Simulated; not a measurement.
# Work function of fcc W face by face (PBE)

Does the work function of W follow how densely a face is packed?

All values are computed: unnamed code, PBE, plane waves, scalar-relativistic unless marked; slabs or sheets with vacuum, the vacuum level from the planar mean of the electrostatic potential.

| face | atoms in the slab | top-layer atoms per Å² | work function (eV) |
| --- | --- | --- | --- |
| (100) | 8 | 0.121 | 4.55 |
| (111) | 6 | 0.140 | 4.89 |

The densest face listed is +0.34 eV against the most open one. That fits Smoluchowski's order: on an open face electrons flow from the ridges into the troughs, which leaves a dipole with its positive end outwards and lowers the barrier.

The slabs are 1×1 cuts on the parent's lattice, 11.6 to 13.7 Å between the outer relaxed layers. Two faces can't establish a trend. This isn't the ambient phase of W.

Measured cost of this study's runs, whether or not they are used above (PBE, W, cutoff 420 eV), on shared hosts:

| run | atoms | k-mesh | hardware | wall time |
| --- | --- | --- | --- | --- |
| relaxation of atoms | 8 | 14×14×1 | 4 threads of Arm Neoverse V1 | 32 s |
| SCF, states at listed k-points, fields at the nuclei and DOS | 8 | 18×18×1 | 4 threads of Arm Neoverse V1 | 24 s |
| relaxation of atoms | 6 | 12×12×1 | 4 threads of AMD EPYC 7B13 (Zen 3) | 7.6 s |
| SCF, states at listed k-points, fields at the nuclei and DOS | 6 | 18×18×1 | 4 threads of AMD EPYC 7B13 (Zen 3) | 10 s |
